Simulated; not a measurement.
**V_N (+2) in a 54-atom cell of GaN (F-43m)**

One charge state (+2) of a vacancy in GaN (F-43m), run in a cell of 54 host atoms with 1 N taken out.

Program: an electronic-structure code. Level of theory: plane-wave PAW DFT, r2SCAN and PBEsol; relaxation and single points of a defect supercell at fixed charge in a uniform background. Results are calculated unless marked as measured.

### 1. The starting structure

The cell holds 53 atoms: 27 Ga and 26 N. Its edges and angles: a = 9.542 Å, b = 9.542 Å, c = 9.542 Å, α = 60.0°, β = 60.0°, γ = 60.0°. It derives from GaN (space group F-43m). Nearest the centre at fractional (0.417, 0.417, 0.417): Ga28 at 1.95 Å, Ga32 at 1.95 Å, Ga44 at 1.95 Å, Ga27 at 1.95 Å, N45 at 3.18 Å, N33 at 3.18 Å, N29 at 3.18 Å, N16 at 3.18 Å. The cell carries charge +2.

As a file:

```xyz
53
Lattice="0.0000 6.7473 6.7473 6.7473 0.0000 6.7473 6.7473 6.7473 0.0000" Properties=species:S:1:pos:R:3 pbc="T T T"
Ga    0.0000    0.0000    0.0000
N     1.1245    1.1245    1.1245
Ga    2.2491    2.2491    0.0000
N     3.3736    3.3736    1.1245
Ga    4.4982    4.4982    0.0000
N     5.6227    5.6227    1.1245
Ga    2.2491    0.0000    2.2491
N     3.3736    1.1245    3.3736
Ga    4.4982    2.2491    2.2491
N     5.6227    3.3736    3.3736
Ga    6.7473    4.4982    2.2491
N     7.8718    5.6227    3.3736
Ga    4.4982    0.0000    4.4982
N     5.6227    1.1245    5.6227
Ga    6.7473    2.2491    4.4982
N     7.8718    3.3736    5.6227
Ga    8.9964    4.4982    4.4982
N    10.1209    5.6227    5.6227
Ga    0.0000    2.2491    2.2491
N     1.1245    3.3736    3.3736
Ga    2.2491    4.4982    2.2491
N     3.3736    5.6227    3.3736
Ga    4.4982    6.7473    2.2491
N     5.6227    7.8718    3.3736
Ga    2.2491    2.2491    4.4982
N     3.3736    3.3736    5.6227
Ga    4.4982    4.4982    4.4982
Ga    6.7473    6.7473    4.4982
N     7.8718    7.8718    5.6227
Ga    4.4982    2.2491    6.7473
N     5.6227    3.3736    7.8718
Ga    6.7473    4.4982    6.7473
N     7.8718    5.6227    7.8718
Ga    8.9964    6.7473    6.7473
N    10.1209    7.8718    7.8718
Ga    0.0000    4.4982    4.4982
N     1.1245    5.6227    5.6227
Ga    2.2491    6.7473    4.4982
N     3.3736    7.8718    5.6227
Ga    4.4982    8.9964    4.4982
N     5.6227   10.1209    5.6227
Ga    2.2491    4.4982    6.7473
N     3.3736    5.6227    7.8718
Ga    4.4982    6.7473    6.7473
N     5.6227    7.8718    7.8718
Ga    6.7473    8.9964    6.7473
N     7.8718   10.1209    7.8718
Ga    4.4982    4.4982    8.9964
N     5.6227    5.6227   10.1209
Ga    6.7473    6.7473    8.9964
N     7.8718    7.8718   10.1209
Ga    8.9964    8.9964    8.9964
N    10.1209   10.1209   10.1209
```

The host's dielectric constants go in as inputs: 6.00 for the electrons alone, 10.56 with the ions, computed on the host (DFPT, PBEsol, on the r2SCAN cell), and a cell off the functional's own equilibrium shifts the ionic part.

The cell's shortest repeat is 9.5 Å.

The run is spin-polarised, with the moment locked to 1 μB.

### 2. Geometry, r2SCAN

Random displacements of about 0.05 Å break the site symmetry at the start, so that the relaxation can reach a distorted minimum if there is one. Forces are taken on a 2×2×2 shifted mesh. The cell holds 2 electrons fewer than the neutral one, with a uniform background that keeps it neutral on the whole. The electron count is odd, so at least one spin is unpaired; this run locks the moment at 1 μB.

Input file qp2_M1.relax/input.yaml:

```yaml
crystal:
  lattice:
    - [0.0, 6.74729083, 6.74729083]
    - [6.74729083, 0.0, 6.74729083]
    - [6.74729083, 6.74729083, 0.0]
  atoms:
    - { symbol: Ga, position: [0.0, 0.0, 0.0] }
    - { symbol: "N", position: [0.08333333, 0.08333333, 0.08333333] }
    - { symbol: Ga, position: [0.0, 0.0, 0.33333333] }
    - { symbol: "N", position: [0.08333333, 0.08333333, 0.41666667] }
    - { symbol: Ga, position: [0.0, 0.0, 0.66666667] }
    - { symbol: "N", position: [0.08333333, 0.08333333, 0.75] }
    - { symbol: Ga, position: [0.0, 0.33333333, 0.0] }
    - { symbol: "N", position: [0.08333333, 0.41666667, 0.08333333] }
    - { symbol: Ga, position: [0.0, 0.33333333, 0.33333333] }
    - { symbol: "N", position: [0.08333333, 0.41666667, 0.41666667] }
    - { symbol: Ga, position: [0.0, 0.33333333, 0.66666667] }
    - { symbol: "N", position: [0.08333333, 0.41666667, 0.75] }
    - { symbol: Ga, position: [0.0, 0.66666667, 0.0] }
    - { symbol: "N", position: [0.08333333, 0.75, 0.08333333] }
    - { symbol: Ga, position: [0.0, 0.66666667, 0.33333333] }
    - { symbol: "N", position: [0.08333333, 0.75, 0.41666667] }
    - { symbol: Ga, position: [0.0, 0.66666667, 0.66666667] }
    - { symbol: "N", position: [0.08333333, 0.75, 0.75] }
    - { symbol: Ga, position: [0.33333333, 0.0, 0.0] }
    - { symbol: "N", position: [0.41666667, 0.08333333, 0.08333333] }
    - { symbol: Ga, position: [0.33333333, 0.0, 0.33333333] }
    - { symbol: "N", position: [0.41666667, 0.08333333, 0.41666667] }
    - { symbol: Ga, position: [0.33333333, 0.0, 0.66666667] }
    - { symbol: "N", position: [0.41666667, 0.08333333, 0.75] }
    - { symbol: Ga, position: [0.33333333, 0.33333333, 0.0] }
    - { symbol: "N", position: [0.41666667, 0.41666667, 0.08333333] }
    - { symbol: Ga, position: [0.33333333, 0.33333333, 0.33333333] }
    - { symbol: Ga, position: [0.33333333, 0.33333333, 0.66666667] }
    - { symbol: "N", position: [0.41666667, 0.41666667, 0.75] }
    - { symbol: Ga, position: [0.33333333, 0.66666667, 0.0] }
    - { symbol: "N", position: [0.41666667, 0.75, 0.08333333] }
    - { symbol: Ga, position: [0.33333333, 0.66666667, 0.33333333] }
    - { symbol: "N", position: [0.41666667, 0.75, 0.41666667] }
    - { symbol: Ga, position: [0.33333333, 0.66666667, 0.66666667] }
    - { symbol: "N", position: [0.41666667, 0.75, 0.75] }
    - { symbol: Ga, position: [0.66666667, 0.0, 0.0] }
    - { symbol: "N", position: [0.75, 0.08333333, 0.08333333] }
    - { symbol: Ga, position: [0.66666667, 0.0, 0.33333333] }
    - { symbol: "N", position: [0.75, 0.08333333, 0.41666667] }
    - { symbol: Ga, position: [0.66666667, 0.0, 0.66666667] }
    - { symbol: "N", position: [0.75, 0.08333333, 0.75] }
    - { symbol: Ga, position: [0.66666667, 0.33333333, 0.0] }
    - { symbol: "N", position: [0.75, 0.41666667, 0.08333333] }
    - { symbol: Ga, position: [0.66666667, 0.33333333, 0.33333333] }
    - { symbol: "N", position: [0.75, 0.41666667, 0.41666667] }
    - { symbol: Ga, position: [0.66666667, 0.33333333, 0.66666667] }
    - { symbol: "N", position: [0.75, 0.41666667, 0.75] }
    - { symbol: Ga, position: [0.66666667, 0.66666667, 0.0] }
    - { symbol: "N", position: [0.75, 0.75, 0.08333333] }
    - { symbol: Ga, position: [0.66666667, 0.66666667, 0.33333333] }
    - { symbol: "N", position: [0.75, 0.75, 0.41666667] }
    - { symbol: Ga, position: [0.66666667, 0.66666667, 0.66666667] }
    - { symbol: "N", position: [0.75, 0.75, 0.75] }
  host:
    repeats: [3, 3, 3]
    atoms:
      - { symbol: Ga, position: [0.0, 0.0, 0.0] }
      - { symbol: "N", position: [0.25, 0.25, 0.25] }
total_charge: 2
basis:
  ecutwfc: 500
  xc_grid: 2
hamiltonian:
  xc: r2scan
  pseudopotentials: { kind: paw, paw: { folder: soft_1 } }
kpoints:
  mp_grid: { grid: [2, 2, 2], shift: [0.5, 0.5, 0.5] }
magnetization:
  spin_polarized: true
  initial_magnetization: 1
  spin_locking: { lock_magnetization: hard }
scf:
  occupations: { method: fixed }
  max_iter: 60
output:
  forces: true
  charged_corrections:
    epsilon: 6.0
    static_epsilon: 10.56
    defect_position: [0.416667, 0.416667, 0.416667]
relax:
  f_tol: 0.02
  max_steps: 80
  random_displacement: { amplitude: 0.05, seed: 1000 }
checkpoint:
  write: "../qp2_M1.relax.run"
  compress: false
  write_wavefunctions: true
  write_every: 100000
```

On the command line:

```sh
> dft run input.yaml --threads 4 --pin off --max-ram 15073MiB --backend cpu --events-out ev --progress --plain --runs-dir out
```

Numbers of over 12 decimals in the logs are rounded to 6 here.

What it wrote:

```text
[... repeated set-up lines and file paths are left out, and long positions are rounded to six places ...]
Warning: This run holds its total moment fixed (magnetization.spin_locking.lock_magnetization: hard) and mixes its density by anderson or broyden (scf.mixing.algorithm, typed or taken by auto). [...]
Engine: dft, x86_64-unknown-linux-gnu
Pseudopotentials: kind: paw
Pseudopotential: Ga, paw, valence charge 13, recommended cutoff 500 eV (meta_gga), soft_1/Ga.paw
Pseudopotential: N, paw, valence charge 5, recommended cutoff 500 eV (meta_gga), soft_1/N.paw
Functional definition: r2SCAN
  parameter k0 = 0.174
  parameter k1 = 0.065
  parameter a1 = 4.9479
  exchange = r2scan_x(k0 = k0, k1 = k1, a1 = a1)
  correlation = r2scan_c
Crystal: 53 atoms, lattice volume = 614.353 Å³
Basis set: ecut = 500 eV, 15593 PW (Γ), exchange–correlation on 144×144×144 points (8 copies of the dense FFT grid, shifted against one another)
Bands: 293, of which v1, the nominal top of the filled ones, is band 240 counted from 1 (239 counted from 0)
Symmetry: 1 space group operations
k-points: 4 of 8 (time reversal used)
Non-local potential: Ga, projectors of the file, l = 0: 2, l = 1: 2, l = 2: 3, l = 3: 1
Non-local potential: N, projectors of the file, l = 0: 2, l = 1: 2, l = 2: 1
PAW form: soft (Blöchl's): semilocal exchange-correlation on the pseudo side does not see the compensation charge
PAW frozen core: Ga, regenerated for the run's functional (the file was generated under x = pbe(κ = 0.804, μ = 0.219515), c = pbe(β = 0.066725))
PAW frozen core: N, regenerated for the run's functional (the file was generated under x = pbe(κ = 0.804, μ = 0.219515), c = pbe(β = 0.066725))
PAW one-centre angular grid: Ga, 590 points (default); XC on 160 Gauss nodes
PAW one-centre angular grid: N, 302 points (default); XC on 160 Gauss nodes
Initial density: superposition of atomic densities (chi_scale 0.1, normalization cell, long waves kept (reshape's long-wave potential 0.24 eV rms))
Starting moments: Σ|m| = 1 μB on 53 of 53 sites
Initial wavefunctions: pseudopotential atomic-orbital guess
Functional: x = r2scan, c = r2scan; τ floored in thin density (d = 2e-4 eV/Å³)
SCF iter   1: F=—  HF=-112409.374909 eV  |F-HF|=—  |Δ(HF+E_count)|=         —  Δρ=6.42e-2 (↑6.18e-2 ↓6.42e-2)  dr2=7.33e1  dr2_τ=1.80e0  dr2_m=5.06e-2  M=1.000 μB ∫|m|=1.046 μB  β_m=1.20  ethr=3.10e-3  ⟨swp⟩=4.0  Hψ=6154  notcnv=0  defer=386
preconditioner: auto → Resta (q_TF=auto, 2.617 Å⁻¹)  ε∞=4.3  [insulator: Δε(μ)=0.245 eV  Ē_g=17.975 eV  n_scr=168 (ndim 8)  ℏωp=32.8 eV  f_vac=0.000  ε∞_Penn≈4.3]
spin=Collinear: Resta preconditioning applied to the charge; magnetization (m = ρ↑ − ρ↓) channel mixes plain (no charge-response kernel on spin).
SCF iter   2: F=—  HF=-112395.996544 eV  |F-HF|=—  |Δ(HF+E_count)|=    1.34e1  Δρ=4.01e-2 (↑4.01e-2 ↓3.91e-2)  dr2=2.54e1  dr2_τ=1.03e-1  dr2_m=7.30e-3  M=1.000 μB ∫|m|=1.120 μB  β_m=1.20  ethr=3.10e-3  ⟨swp⟩=2.1  Hψ=4473  notcnv=0  defer=394  κ⁻¹=1.0e0(r=1)
SCF iter   3: F=—  HF=-112393.181204 eV  |F-HF|=—  |Δ(HF+E_count)|=    2.82e0  Δρ=1.78e-2 (↑1.71e-2 ↓1.78e-2)  dr2=4.45e0  dr2_τ=2.38e-2  dr2_m=1.38e-2  M=1.000 μB ∫|m|=1.231 μB  β_m=1.20  ethr=3.10e-3  ⟨swp⟩=2.1  Hψ=3590  notcnv=0  defer=401  κ⁻¹=7.1e-2(r=2)
SCF iter   4: F=—  HF=-112392.847292 eV  |F-HF|=—  |Δ(HF+E_count)|=   3.34e-1  Δρ=1.01e-2 (↑1.01e-2 ↓9.95e-3)  dr2=1.66e0  dr2_τ=1.14e-2  dr2_m=2.09e-3  M=1.000 μB ∫|m|=1.230 μB  β_m=1.20  ethr=9.28e-4  ⟨swp⟩=2.0  Hψ=2676  notcnv=0  defer=410  κ⁻¹=1.7e-2(r=3)
SCF iter   5: F=—  HF=-112392.674529 eV  |F-HF|=—  |Δ(HF+E_count)|=   1.73e-1  Δρ=2.95e-3 (↑2.95e-3 ↓2.73e-3)  dr2=1.37e-1  dr2_τ=1.09e-3  dr2_m=1.91e-3  M=1.000 μB ∫|m|=1.248 μB  β_m=1.20  ethr=3.47e-4  ⟨swp⟩=3.2  Hψ=3689  notcnv=0  defer=410  κ⁻¹=1.5e-3(r=4)
SCF iter   6: F=—  HF=-112392.725489 eV  |F-HF|=—  |Δ(HF+E_count)|=   5.10e-2  Δρ=2.18e-3 (↑1.98e-3 ↓2.18e-3)  dr2=5.45e-2  dr2_τ=2.96e-4  dr2_m=4.44e-4  M=1.000 μB ∫|m|=1.211 μB  β_m=1.20  ethr=2.87e-5  ⟨swp⟩=2.0  Hψ=3035  notcnv=0  defer=412  κ⁻¹=6.6e-4(r=5)
SCF iter   7: F=—  HF=-112392.751546 eV  |F-HF|=—  |Δ(HF+E_count)|=   2.61e-2  Δρ=1.26e-3 (↑1.26e-3 ↓1.20e-3)  dr2=1.78e-2  dr2_τ=1.01e-4  dr2_m=1.52e-4  M=1.000 μB ∫|m|=1.207 μB  β_m=1.20  ethr=1.14e-5  ⟨swp⟩=2.0  Hψ=2597  notcnv=0  defer=412  κ⁻¹=1.7e-4(r=6)
SCF iter   8: F=—  HF=-112392.759068 eV  |F-HF|=—  |Δ(HF+E_count)|=   7.52e-3  Δρ=4.19e-4 (↑3.57e-4 ↓4.19e-4)  dr2=2.18e-3  dr2_τ=1.76e-5  dr2_m=7.95e-5  M=1.000 μB ∫|m|=1.206 μB  β_m=1.20  ethr=3.71e-6  ⟨swp⟩=3.0  Hψ=3887  notcnv=0  defer=412  κ⁻¹=5.6e-5(r=7)
SCF iter   9: F=—  HF=-112392.759170 eV  |F-HF|=—  |Δ(HF+E_count)|=   1.03e-4  Δρ=1.40e-4 (↑1.37e-4 ↓1.40e-4)  dr2=2.99e-4  dr2_τ=2.80e-6  dr2_m=5.79e-6  M=1.000 μB ∫|m|=1.207 μB  β_m=1.20  ethr=4.55e-7  ⟨swp⟩=2.0  Hψ=3447  notcnv=0  defer=412  κ⁻¹=1.1e-5(r=8)
SCF iter  10: F=—  HF=-112392.759418 eV  |F-HF|=—  |Δ(HF+E_count)|=   2.47e-4  Δρ=8.84e-5 (↑8.84e-5 ↓8.32e-5)  dr2=6.27e-5  dr2_τ=8.35e-7  dr2_m=1.22e-6  M=1.000 μB ∫|m|=1.207 μB  β_m=1.20  ethr=6.25e-8  ⟨swp⟩=2.0  Hψ=3705  notcnv=0  defer=412  κ⁻¹=4.2e-6(r=8)
[...]
relax step   6: F+E_penalty+E_count = -112394.71548800 eV  Δ(F+E_penalty+E_count) = -3.784e-4 eV  max|allowed force component| = 7.055e-3 eV/Å  Δτ_max = 0.0047 Å  (8 SCF iters, accepted)
NSCF: frozen V_eff on 4 k-points
the band table was solved once a step of the walk had ended and its energy, with any forces and stress, was formed, with the checks that follow a solve (9102 applications of the Hamiltonian). They found nothing against the state; [...]
iter 1 solved again at ethr=3.44e-12 eV; its pass at ethr=3.10e-3 eV (dr2=1.65e-8 eV) is discarded
SCF iter   1: F=—  HF=-112394.715488 eV  |F-HF|=—  |Δ(HF+E_count)|=         —  Δρ=8.62e-7 (↑8.62e-7 ↓8.59e-7)  dr2=1.65e-8  dr2_τ=6.08e-11  dr2_m=1.09e-10  M=1.000 μB ∫|m|=1.077 μB  β_m=1.20  ethr=3.44e-12  ⟨swp⟩=2.0  Hψ=8398  notcnv=0
SCF iter   2: F=-112394.715488 eV  HF=-112394.715488 eV  |F-HF|=3.50e-8  |Δ(HF+E_count)|=   3.66e-8  Δρ=6.88e-7 (↑6.78e-7 ↓6.88e-7)  dr2=1.03e-8  dr2_τ=3.10e-11  dr2_m=5.25e-12  M=1.000 μB ∫|m|=1.077 μB  ethr=3.44e-12  ⟨swp⟩=2.9  Hψ=4637  notcnv=0
SCF 7 converged in 2 iterations: F = -112394.715488 eV  dr2 = 1.03e-8
NSCF: frozen V_eff on 4 k-points
the band table was solved once a step of the walk had ended and its energy, with any forces and stress, was formed, with the checks that follow a solve (7011 applications of the Hamiltonian). They found nothing against the state; [...]
SCF converged after 2 iterations
Stability not checked: this state was not tested for a lower state beside it, because the mixer in use, unlike msr1, does not test its closes by its own steps (another_mixer; see scf.mixing.algorithm and scf.lower_state_search)
Magnetization: 1.0000 μB (240.0000 up, 239.0000 down)
Absolute magnetization: 1.0816 μB (∫|ρ↑−ρ↓|, with the PAW one-centre terms)
Spin contamination: 0.0028 ħ² per cell (⟨S²⟩ above its minimum at these occupations)
Per-site moments (μB) at R_I (Å): [(1.3006195825709886e-5, 0.802138), (0.00134881, 0.801190), (0.00232308, 0.801234), [... 50 left out ...]
Free energy (F): -112394.715488 eV
Harris-Foulkes:  -112394.715488 eV  (|F-HF|=3.50e-8)
Internal energy: -112394.715488 eV  (E = F + TS)
E sigma→0 (E₀):  -112394.715488 eV
Fermi energy:    9.527165 (↑ 9.527165, ↓ 9.180973) eV
--- Per-component energies (eV) ---
  E_band       = -500.043491
  E_kinetic    = 6335.038809
  E_local      = -38836.299266  (includes V_loc(G=0)·N_el)
  E_nonlocal   = -1473.578193
  E_hartree    = 24556.202209
  E_xc         = -3048.394000
  E_vxc        = -3668.007497  (∫ρ·V_xc dr)
  E_paw        = -57678.386140  (= ΣΔE_a)
  E_vpaw       = -12169.567744  (= ΣTr[D̂ρ^β])
  E_aug_tail   = 0.000495  (compensation charges beyond the density's cutoff)
  E_vtau       = 199.964142  (kinetic-family band-sum trace: ∫τ·v_τ [+ j·A + Jᵃ·Aᵃ] dr)
  E_ewald      = -42230.897953
  E_core_change = -18.401449  (= ΣΔE_core)
  E_smearing   = -0.000000  (= −TS)
  E_closure    = -0.000000  (closes the sum)
  E_deformation_potential = 35.817049  (in the stress; not in F)
  Σ components = -112394.715488   (vs F -112394.715488, Δ=0.00e0)
--- Forces (eV/Å), atoms counted from 1 ---
  atom   1  Ga    -0.00209015    -0.00061129     0.00226172
  atom   2  N      0.00101150    -0.00055614    -0.00185935
  [... 9 atoms left out ...]
  atom  12  N     -0.00125059    -0.00246289     0.00107502
  [... 3 atoms left out ...]
  atom  16  N     -0.00114182    -0.00026759    -0.00175346
  [... 10 atoms left out ...]
  atom  27  Ga     0.00452016    -0.00328472    -0.00041115
  atom  28  Ga     0.00465809    -0.00263127    -0.00349157
  atom  29  N     -0.00305787    -0.00111093     0.00168388
  [... 2 atoms left out ...]
  atom  32  Ga    -0.00179072    -0.00034987    -0.00589598
  atom  33  N     -0.00234122     0.00088225     0.00051445
  [... 5 atoms left out ...]
  atom  39  N      0.00191543    -0.00332409     0.00245120
  [... 4 atoms left out ...]
  atom  44  Ga    -0.00533518     0.00410173     0.00696152
  atom  45  N     -0.00161058    -0.00314622    -0.00212151
  [... 8 atoms left out ...]
  max |Σ_I F_I| component: 3.96e-3 eV/Å
--- Charged-cell corrections in eV (Makov–Payne, q = +2.000 e, ε = 10.560) ---
  F (periodic)     = -112394.715488  (uncorrected; the corrections below are reported, never added to it)
  E_corr1          = +0.926584  (monopole, q²α_M/2εL)
  F Makov-Payne    = -112393.788904  (F + E_corr1; no measured alignment; for a localised charge, not one spread in a band: unchecked)
  no potential alignment in this run, which stands beside a crystal: run the host's input off dft write-host-input, and read the two finished runs by dft place-levels (neither reads a slab, a wire or a sheet, whose cell leaves a vacuum)
--- Band table (eV; the first three rows and the last of 8) ---
  k-point 0 ↑: bands = ["-7.4339", "-7.0094", "-6.8753", "-6.8740", [... 285 left out ...] "18.5126", "18.6339", "18.8598", "19.4239"]
  k-point 1 ↑: bands = ["-7.2626", "-7.1189", "-6.9904", "-6.9365", [... 285 left out ...] "18.4163", "18.4200", "18.9586", "19.0579"]
  [... further k-points left out ...]
--- Relaxed structure (6 steps of the walk, 6 accepted, 0 SCFs on fresh bases) ---
  F+E_penalty+E_count = -112394.71548800 eV   max|allowed force component| = 7.055e-3 eV/Å
  atoms:
    - { symbol: Ga, position: [-0.000190, -7.354728780497396e-5, -8.549460039552687e-5] }
    - { symbol: N, position: [0.083462, 0.083595, 0.083559] }
    [... 9 atoms left out ...]
    - { symbol: N, position: [0.083072, 0.417905, 0.748892] }
    [... 3 atoms left out ...]
    - { symbol: N, position: [0.083039, 0.748945, 0.417887] }
    [... 10 atoms left out ...]
    - { symbol: Ga, position: [0.325594, 0.325562, 0.325586] }
    - { symbol: Ga, position: [0.325434, 0.325422, 0.691464] }
    - { symbol: N, position: [0.417845, 0.417952, 0.748901] }
    [... 2 atoms left out ...]
    - { symbol: Ga, position: [0.325339, 0.691720, 0.325352] }
    - { symbol: N, position: [0.417849, 0.748942, 0.417932] }
    [... 5 atoms left out ...]
    - { symbol: N, position: [0.748760, 0.083123, 0.417935] }
    [... 4 atoms left out ...]
    - { symbol: Ga, position: [0.691100, 0.325535, 0.325557] }
    - { symbol: N, position: [0.748764, 0.417954, 0.417935] }
    [... 8 atoms left out ...]
```

Wall time 9.5 min (4 threads of Intel Xeon 6975P-C (Granite Rapids), shared host); peak memory 6 GiB; 33 min of CPU time.

The steps of the relaxation:

| step | energy less that of the first step (eV) | largest force component (eV/Å) |
| --- | --- | --- |
| 1 | 0.0000 | 1.5224 |
| 2 | -1.1780 | 1.0424 |
| 3 | -1.7635 | 0.8143 |
| 4 | -1.9494 | 0.1363 |
| 5 | -1.9554 | 0.0244 |
| 6 | -1.9558 | 0.0071 |

The atoms that moved most (Å, from the sites as typed, ahead of the random displacement, the mean shift of all atoms taken out):

| atom | dx | dy | dz | length |
| --- | --- | --- | --- | --- |
| Ga32 | 0.111 | -0.111 | 0.112 | 0.193 |
| Ga28 | 0.110 | 0.111 | -0.110 | 0.191 |
| Ga44 | -0.109 | 0.109 | 0.109 | 0.189 |
| Ga27 | -0.109 | -0.108 | -0.108 | 0.188 |
| Ga38 | -0.021 | -0.002 | 0.002 | 0.021 |
| Ga50 | -0.002 | -0.002 | 0.021 | 0.021 |
| Ga23 | 0.002 | -0.002 | -0.021 | 0.021 |
| Ga46 | -0.002 | 0.021 | -0.002 | 0.021 |

The largest force component ends at 0.0071 eV/Å, within the tolerance of 0.02 eV/Å. The energy fell by 1.96 eV, counted from the randomly displaced start.

Neighbours of the ideal centre at the end:

| atom | distance (Å) |
| --- | --- |
| Ga27 | 2.129 |
| Ga44 | 2.138 |
| Ga28 | 2.141 |
| Ga32 | 2.143 |
| N10 | 3.171 |
| N26 | 3.171 |
| N22 | 3.171 |
| N39 | 3.176 |
| N43 | 3.176 |
| N24 | 3.177 |
| N12 | 3.177 |
| N31 | 3.177 |
| N16 | 3.177 |
| N45 | 3.181 |
| N29 | 3.182 |
| N33 | 3.182 |

(Part 1 of 2 ends here.)

[Logs are printed without paths, hosts, clocks, repeated set-up lines and the standing remarks that a program may print on its own settings, such as how far it seeks lower states.]

[Hosts, paths, dates, database ids (printed as entryN), source tags and the programs' standing remarks are cut or masked in the printed files.]

[A defect's name tells the site on which it was built; relaxed atoms can leave that site.]

[For some hosts the program warned that the k-mesh of the response run may be too coarse for force constants and the static dielectric constant; such warnings are not shown here.]
